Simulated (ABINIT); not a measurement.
LiHF2 (C2/m), treated twice.

```xyz
4
Lattice="2.5475 -1.5349 0.0000 2.5475 1.5349 0.0000 -2.5269 0.0000 4.2015" Properties=species:S:1:pos:R:3 pbc="T T T"
Li    0.0000    0.0000    0.0000
H    -1.2635    0.0000    2.1008
F    -0.8280    0.0000    3.1541
F     3.3961    0.0000    1.0474
```

The cell and positions are those that the Materials Project relaxed with its own functionals (PBE, PBE+U or r2SCAN), kept fixed.

The first (ABINIT, G0W0 on PBEsol, norm-conserving files, 4×4×2 mesh, 22 bands, screening to 87.1 eV, Godby-Needs plasmon pole) moved the gap on the mesh from 8.41 eV to 12.98 eV.

Question: What gap does the second give (ABINIT, self-consistent COHSEX on PBEsol, norm-conserving files, 4×4×2 mesh, 22 bands, screening to 87.1 eV, static, carried to self-consistency)?

14.99 eV, that is +2.02 eV from the first. The static self-energy lacks the factor Z, and iterating it weakens the screening, so it overshoots.

The 4×4×2 mesh is coarse for this cell, which bears on the long-range parts of exchange and screening.

In the updated screening the q = 0 part is built from Kohn-Sham bands under a rigid shift, the other q from the quasiparticle levels.

Measured cost of this study's runs, whether or not they are used above (ABINIT, PBEsol, LiHF2, 4 atoms, cutoff 36 Ha), all on 4 MPI ranks of Arm Neoverse N1, shared host:

| run | k-mesh | bands | screening cutoff | frequencies | runs | wall time |
| --- | --- | --- | --- | --- | --- | --- |
| SCF | 8×8×6 | – | – | – | 1 | 48 s |
| states at fixed density | 4×4×2 | 26 | – | – | 1 | 7 s |
| screening | 4×4×2 | 22 | 3.2 Ha | plasmon pole | 1 | 7.1 s |
| G0W0 self-energy | 4×4×2 | 22 | 3.2 Ha | plasmon pole | 1 | 4 s |
| self-consistent COHSEX self-energy, one cycle | 4×4×2 | 22 | 3.2 Ha | – | 5 | 30 to 31 s each |
| screening, one cycle | 4×4×2 | 22 | 3.2 Ha | – | 8 | 4.1 to 6.2 s each |

Each time is that of one step. Some steps read the files of earlier runs, which need not all be listed here.

[Paths, hosts, dates, memory and timing lines, banners, echoed tables and standing remarks are left out of the program output.]

[Logs are printed without paths, hosts, clocks, repeated set-up lines and the standing remarks that a program may print on its own settings, such as how far it seeks lower states.]

[Runs of the session that timed out or met a known fault of the program may be left out.]

[Hosts, paths, dates, database ids (printed as entryN), source tags and the programs' standing remarks are cut or masked in the printed files.]

[G0W0 gaps are taken among the corrected bands and points alone; a level outside them can change the order at an edge.]

[Where the unnamed code stands beside ABINIT at settings called matched, ABINIT's density can come from a denser mesh and the files from another edition; pairs whose starting gaps differed by over 0.03 eV were left out, so agreement reads better than it is.]
